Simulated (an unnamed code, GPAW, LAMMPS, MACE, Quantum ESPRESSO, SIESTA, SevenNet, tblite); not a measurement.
**Quantum ESPRESSO on glassy 75SrO-25TiO2 (mol %) (63 atoms): settings compared**

How far do other settings of Quantum ESPRESSO move the forces in glassy 75SrO-25TiO2 (mol %) (63 atoms)? One run of the same program serves as the yardstick.

Calculated with Quantum ESPRESSO 7.5; the method is named at each step.

## (1) Set-up

The cell holds 63 atoms: 21 Sr, 7 Ti and 35 O. Cell: a = 9.996 Å, b = 9.996 Å, c = 9.996 Å, α = 90.0°, β = 90.0°, γ = 90.0°. 63 atoms (21 Sr, 7 Ti, 35 O) placed at random at 4.92 g/cm³, melted at 4000 K for 10 ps at fixed volume with the Morse and Coulomb pair potential with partial charges (Pedone, Malavasi, Menziani, Cormack and Segre, J. Phys. Chem. B 110, 11780 (2006)). Quenched from 4000 K to 300 K at 25 K/ps and fixed volume, held 10 ps at zero pressure.

The yardstick, on the same geometry:

| Item | Value |
| --- | --- |
| method | Kohn-Sham DFT, PBE, SSSP efficiency 1.3.0 pseudopotentials, plane waves (Quantum ESPRESSO 7.5); sssp-pbe-1.3.0-efficiency, cutoffs 60/480 Ry, Γ point |
| r.m.s. force component | 0.6472 eV/Å |
| longest force | 1.942 eV/Å |
| pressure | -0.6353 GPa |
| gap (highest filled to lowest empty level) | 2.438 eV |
| time | 3.6 min on 4 MPI ranks of Arm Neoverse V1, shared host |
| CPU time | 14 min |

## (2) PBE+D3(BJ), sssp-1.3.0-efficiency, 60/480 Ry

Method: Kohn-Sham DFT, PBE+D3(BJ), SSSP efficiency 1.3.0 pseudopotentials, plane waves.

File pw.in:

```
&control
  calculation = 'scf'
  pseudo_dir = './pseudo'
  outdir = './tmp'
  disk_io = 'none'
  tprnfor = .true.
  tstress = .true.
/
&system
  ibrav = 0
  nat = 63
  ntyp = 3
  ecutwfc = 60
  ecutrho = 480
  nosym = .true.
  occupations = 'smearing'
  smearing = 'fd'
  degauss = 0.003675
  vdw_corr = 'dft-d3'
  dftd3_version = 4
  dftd3_threebody = .false.
/
&electrons
  conv_thr = 3.2e-07
  electron_maxstep = 100
  mixing_beta = 0.4
  mixing_mode = 'plain'
  diagonalization = 'david'
/
ATOMIC_SPECIES
Sr 87.620 Sr.upf
Ti 47.867 Ti.upf
O 15.999 O.upf
CELL_PARAMETERS angstrom
9.99563 0.00000 0.00000
0.00000 9.99563 0.00000
0.00000 0.00000 9.99563
ATOMIC_POSITIONS crystal
Sr 0.54216 0.98106 0.82372
Sr 0.31353 0.73900 0.29700
Sr 0.22133 0.88627 0.96345
Sr 0.09509 0.02145 0.62835
Sr 0.50772 0.70281 0.63284
Sr 0.94436 0.19443 0.08505
Sr 0.89758 0.93236 0.98117
Sr 0.61939 0.37991 0.00781
Sr 0.06394 0.31607 0.77424
Sr 0.43323 0.40845 0.67705
Sr 0.31592 0.20471 0.91202
Sr 0.27422 0.09806 0.24117
Sr 0.41373 0.03922 0.54625
Sr 0.60527 0.08723 0.18109
Sr 0.55214 0.67787 0.03957
Sr 0.17286 0.35072 0.42752
Sr 0.77578 0.15843 0.43516
Sr 0.84889 0.57765 0.86444
Sr 0.68310 0.79359 0.36283
Sr 0.18170 0.65738 0.79520
Sr 0.06616 0.69289 0.51508
Ti 0.98901 0.93447 0.32002
Ti 0.79912 0.86764 0.66643
Ti 0.23012 0.48834 0.08497
Ti 0.95468 0.57244 0.21191
Ti 0.53050 0.42118 0.32881
Ti 0.75306 0.21425 0.78248
Ti 0.81129 0.48765 0.54197
O 0.94767 0.74288 0.27295
O 0.62147 0.92303 0.58910
O 0.79258 0.58374 0.12158
O 0.28718 0.58789 0.57503
O 0.88427 0.91282 0.50426
O 0.84964 0.33213 0.88563
O 0.63481 0.46080 0.47872
O 0.29222 0.66840 0.04574
O 0.51750 0.60589 0.30311
O 0.80314 0.98507 0.24242
O 0.47349 0.93245 0.32693
O 0.15012 0.88839 0.40837
O 0.65064 0.31056 0.24636
O 0.33664 0.86709 0.73756
O 0.41341 0.42192 0.14648
O 0.09223 0.08261 0.87545
O 0.76250 0.66979 0.58587
O 0.41294 0.03108 0.02723
O 0.71654 0.81738 0.83922
O 0.57996 0.54320 0.82762
O 0.79009 0.32074 0.62212
O 0.89994 0.49056 0.37656
O 0.15218 0.54539 0.26932
O 0.97350 0.81022 0.74939
O 0.56793 0.21756 0.76859
O 0.82315 0.06102 0.71232
O 0.25073 0.21561 0.64882
O 0.07693 0.96776 0.15917
[... 3 atom lines left out ...]
O 0.97218 0.50911 0.64601
O 0.42387 0.28181 0.40372
O 0.15950 0.30393 0.13928
O 0.26411 0.43848 0.90588
K_POINTS gamma
```

Launch:

```
OMP_NUM_THREADS=1 mpirun -np 4 pw.x -in pw.in > output.txt
```

Log:

```text
Program PWSCF
     gamma-point specific algorithms are used
     one sub-group per band group will be used
     scalapack distributed-memory algorithm (size of sub-group:  2*  2 procs)
     Parallelization info
     sticks:   dense  smooth     PW     G-vecs:    dense   smooth      PW
     Min        3408    1702    424               299267   105876   13228
     Max        3413    1706    426               299268   105878   13234
     Sum       13637    6817   1701              1197071   423509   52923
     bravais-lattice index     =            0
     lattice parameter (alat)  =      18.8890  a.u.
     unit-cell volume          =    6739.4913 (a.u.)^3
     number of atoms/cell      =           63
     number of atomic types    =            3
     number of electrons       =       504.00
     number of Kohn-Sham states=          302
     kinetic-energy cutoff     =      60.0000  Ry
     charge density cutoff     =     480.0000  Ry
     scf convergence threshold =      3.2E-07
     mixing beta               =       0.4000
     number of iterations used =            8  plain     mixing
     Exchange-correlation= SLA  PW   PBX  PBC
                           (   1   4   3   4   0   0   0)
     crystal axes: (cart. coord. in units of alat)
               a(1) = (   1.000000   0.000000   0.000000 )
               a(2) = (   0.000000   1.000000   0.000000 )
               a(3) = (   0.000000   0.000000   1.000000 )
     reciprocal axes: (cart. coord. in units 2 pi/alat)
               b(1) = (  1.000000  0.000000  0.000000 )
               b(2) = (  0.000000  1.000000  0.000000 )
               b(3) = (  0.000000  0.000000  1.000000 )
     PseudoPot. # 1 for Sr:
     Pseudo is Ultrasoft + core correction, Zval = 10.0
     PseudoPot. # 2 for Ti:
     Pseudo is Ultrasoft + core correction, Zval = 12.0
     PseudoPot. # 3 for O :
     Pseudo is Projector augmented-wave + core cor, Zval =  6.0
     atomic species   valence    mass     pseudopotential
     Sr               10.00    87.62000     Sr( 1.00)
     Ti               12.00    47.86700     Ti( 1.00)
     O                 6.00    15.99900     O ( 1.00)
     No symmetry found
   Cartesian axes
     --------------------------------------------
     DFT-D3 Dispersion Correction (no 3-body):
     --------------------------------------------
       Reference C6 values for interpolation:
         atom   Coordination number   C6
         O          0.000            31.01
         O          0.993            25.63
         O          1.989            20.74
         Ti         0.000          2723.84
         Ti         1.830           604.00
         Ti         3.868           643.18
         Sr         0.000          6762.73
         Sr         0.980          4625.32
         Sr         1.914           983.49
       Values used:
         atom   Coordination number  R0_AB[au]  C6      C8
         Sr        17.096            4.230    983.49 221986.18
         Sr        16.055            4.230    983.49 221986.18
         Sr        15.294            4.230    983.49 221986.18
         Sr        18.442            4.230    983.49 221986.18
         Sr        16.033            4.230    983.49 221986.18
         Sr        16.763            4.230    983.49 221986.18
[...]
O          4.289            2.345     20.74    418.58
         O          4.371            2.345     20.74    418.58
         O          4.736            2.345     20.74    418.58
         Molecular C6 ( Ry / a.u.^6 ) =    956125.12
     number of k points=     1  Fermi-Dirac smearing, width (Ry)=  0.0037
                       cart. coord. in units 2pi/alat
        k(    1) = (   0.0000000   0.0000000   0.0000000), wk =   2.0000000
     Dense  grid:   598536 G-vectors     FFT dimensions: ( 135, 135, 135)
     Smooth grid:   211755 G-vectors     FFT dimensions: (  96,  96,  96)
     Check: negative core charge=   -0.000003
     Initial potential from superposition of free atoms
     starting charge     496.2929, renormalised to     504.0000
     negative rho (up, down):  1.358E+00 0.000E+00
     Starting wfcs are  483 randomized atomic wfcs
     Self-consistent Calculation
     iteration #  1     ecut=    60.00 Ry     beta= 0.40
     negative rho (up, down):  1.346E+00 0.000E+00
     total energy              =   -3745.35278070 Ry
     estimated scf accuracy    <      59.37711957 Ry
     iteration #  2     ecut=    60.00 Ry     beta= 0.40
     negative rho (up, down):  1.345E+00 0.000E+00
     total energy              =   -3719.00825889 Ry
     estimated scf accuracy    <     591.58681135 Ry
     iteration #  3     ecut=    60.00 Ry     beta= 0.40
     negative rho (up, down):  1.349E+00 0.000E+00
     total energy              =   -3774.38676068 Ry
     estimated scf accuracy    <      24.92020445 Ry
     iteration #  4     ecut=    60.00 Ry     beta= 0.40
     negative rho (up, down):  1.354E+00 0.000E+00
     total energy              =   -3775.24753130 Ry
     estimated scf accuracy    <       7.43387861 Ry
     iteration #  5     ecut=    60.00 Ry     beta= 0.40
     negative rho (up, down):  1.368E+00 0.000E+00
     total energy              =   -3774.20732482 Ry
     estimated scf accuracy    <       3.63930463 Ry
     iteration #  6     ecut=    60.00 Ry     beta= 0.40
[...]
total energy              =   -3774.56578614 Ry
     estimated scf accuracy    <       1.78975406 Ry
[...]
total energy              =   -3774.69814231 Ry
[...]
iteration # 16     ecut=    60.00 Ry     beta= 0.40
[...]
total energy              =   -3774.69814488 Ry
     estimated scf accuracy    <       0.00000393 Ry
     iteration # 17     ecut=    60.00 Ry     beta= 0.40
[...]
total energy              =   -3774.69814555 Ry
     estimated scf accuracy    <       0.00000063 Ry
     iteration # 18     ecut=    60.00 Ry     beta= 0.40
     negative rho (up, down):  1.391E+00 0.000E+00
     End of self-consistent calculation
          k = 0.0000 0.0000 0.0000 ( 26462 PWs)   bands (ev):
   -48.6442 -48.4160 -48.2517 -48.1641 -48.1063 -47.8586 -47.7061 -26.1114
   -26.0343 -25.9205 -25.7688 -25.7265 -25.6612 -25.6414 -25.5718 -25.4983
   -25.4343 -25.3266 -25.3189 -25.2932 -25.2708 -25.0592 -25.0213 -24.9679
   -24.9543 -24.9255 -24.9245 -24.8618 -24.8314 -24.7844 -24.7449 -24.7018
   -24.6885 -24.6611 -24.6581 -24.6342 -24.5201 -24.4770 -24.4605 -24.4386
   -24.4025 -24.3921 -24.3702 -24.3145 -24.1681 -24.1329 -24.0882 -24.0095
[...]
12.0468  12.0631  12.1723  12.2416  12.2571  12.2748  12.3465  12.4434
    12.4588  12.5206  12.5357  12.5670  12.6275  12.6638  12.7341  12.8568
    12.8941  12.9144  12.9944  13.0399  13.0783  13.0984  13.1458  13.1958
    13.2480  13.4039  13.4211  13.4849  13.5253  13.5650
     the Fermi energy is     9.4971 ev
!    total energy              =   -3774.69814561 Ry
     estimated scf accuracy    <       0.00000024 Ry
     smearing contrib. (-TS)   =      -0.00000000 Ry
     internal energy E=F+TS    =   -3774.69814561 Ry
     The total energy is F=E-TS. E is the sum of the following terms:
     one-electron contribution =   -1213.24924576 Ry
     hartree contribution      =     860.10627830 Ry
     xc contribution           =    -773.23763535 Ry
     ewald contribution        =   -2314.18190907 Ry
     DFT-D3 Dispersion         =      -1.05863296 Ry
     one-center paw contrib.   =    -333.07700078 Ry
     convergence has been achieved in  18 iterations
     negative rho (up, down):  1.391E+00 0.000E+00
     Forces acting on atoms (cartesian axes, Ry/au):
     atom    1 type  1   force =     0.03589960    0.00089427    0.03687736
     atom    2 type  1   force =     0.00004062   -0.03091056   -0.00410066
     atom    3 type  1   force =     0.01662005    0.04982080    0.02084491
     atom    4 type  1   force =    -0.03298194   -0.02112659    0.01620948
     atom    5 type  1   force =     0.01896376   -0.01463881    0.00969762
     atom    6 type  1   force =     0.03957175    0.05294968    0.03690113
[...]
atom   61 type  3   force =    -0.03827812   -0.00611733    0.01241516
     atom   62 type  3   force =     0.00496582   -0.02452972   -0.01324438
     atom   63 type  3   force =    -0.02898269   -0.00706701   -0.06289322
     Total force =     0.345533     Total SCF correction =     0.001033
     Computing stress (Cartesian axis) and pressure
     negative rho (up, down):  1.391E+00 0.000E+00
          total   stress  (Ry/bohr**3)                   (kbar)     P=      -29.63
  -0.00029524   0.00008595  -0.00002435          -43.43       12.64       -3.58
   0.00008595  -0.00007204   0.00004151           12.64      -10.60        6.11
  -0.00002435   0.00004151  -0.00023699           -3.58        6.11      -34.86
     Message from routine punch:
     Nothing written, as per user request (disk_io='none')
```

It took 3.6 min on 4 MPI ranks of Arm Neoverse V1, shared host; peak memory 3.1 GiB.

Banners, paths, timers and routine set-up lines are dropped from the logs unmarked, and long logs keep their key lines alone; longer cuts are marked.

Compared with the plane-wave run:

```
r.m.s. force component                           : 0.6462 eV/Å
r.m.s. difference of force components            : 5.589 meV/Å
longest difference of force vectors              : 20.81 meV/Å
force difference over r.m.s. force               : 0.8636 %
slope of forces against the reference's          : 0.9985
correlation of force components                  : 1
gap (highest filled to lowest empty level) : 2.438 eV
gap difference                                   : 0 eV
pressure                                         : -2.963 GPa
pressure difference                              : -2.328 GPa
```

Length of the force difference by element (eV/Å):

```tsv
element	atoms	mean	most
O	35	0.0056	0.010
Sr	21	0.012	0.020
Ti	7	0.012	0.021
```

Levels nearest the highest filled one (eV from it): -0.83, -0.81, -0.79, -0.77, -0.71, -0.68, -0.62, -0.61, -0.43, -0.40, -0.37, 0.00, 2.44, 2.47, 2.56, 2.61, 2.82, 2.85, 2.89, 2.91, 3.02, 3.08, 3.11, 3.18.

The surroundings of Sr3, which has 5 bonded neighbours where the commonest count for Sr is 7, nearest first, numbered as they follow in the input and with coordinates relative to it.

```tsv
atom	x	y	z	distance (Å)	bonds	Fx	Fy	Fz (eV/Å)
Sr3	0.00	0.00	0.00	0.00	5	0.43	1.28	0.54
O36	0.71	-2.18	0.82	2.43	5	0.69	1.16	-0.01
O46	1.92	1.45	0.64	2.48	5	-0.59	-0.53	0.53
O44	-1.29	1.96	-0.88	2.51	6	-0.22	0.34	0.68
O42	1.15	-0.19	-2.26	2.54	6	-0.22	0.07	0.14
O56	-1.44	0.81	1.96	2.56	5	0.27	0.04	-1.20
Sr20	-0.40	-2.29	-1.68	2.87	7	0.68	-1.38	-0.20
Sr7	-3.24	0.46	0.18	3.27	7	-1.08	-0.88	-1.09
Sr11	0.95	3.18	-0.51	3.36	6	-0.72	0.48	-0.05
O52	-2.48	-0.76	-2.14	3.36	6	0.77	-0.22	0.29
```

Forces lie 0.86 % from the reference's, at 1.0 times its CPU time.

## (3) What came out

| Quantity | Value |
| --- | --- |
| force difference from the reference | QE PBE+D3(BJ), sssp-1.3.0-efficiency, 60/480 Ry, 0.86 % |
| its CPU time | 14 min |

What this shows: In the reference's own program, potentials and cutoffs, a change of model alone moves forces by 0.86 % (QE PBE+D3(BJ), sssp-1.3.0-efficiency, 60/480 Ry). The reference's pressure holds the uncorrected Pulay stress of its 60 Ry basis, so small pressure differences, and their order, may be the reference's own error. The quench rate of 25 K/ps is many orders above laboratory rates, so the cell is likely richer in defects and strain than a real sample. The network of bonds at the start is that of the classical potential that made the cell, and needn't be the one that DFT or experiment would give. The reference's stress is far from hydrostatic: its diagonal is -2.0, 1.3, -1.2 GPa, compression counted positive. The electronic-structure runs sample only Γ, in a cell whose shortest periodic width is 10 Å.

[Also dropped from logs without a mark: logging warnings of Python, and SIESTA's first energy breakdown and zero terms.]

[Logs are printed without paths, hosts, clocks, repeated set-up lines and the standing remarks that a program may print on its own settings, such as how far it seeks lower states.]

[Hosts, paths, dates, database ids (printed as entryN), source tags and the programs' standing remarks are cut or masked in the printed files.]
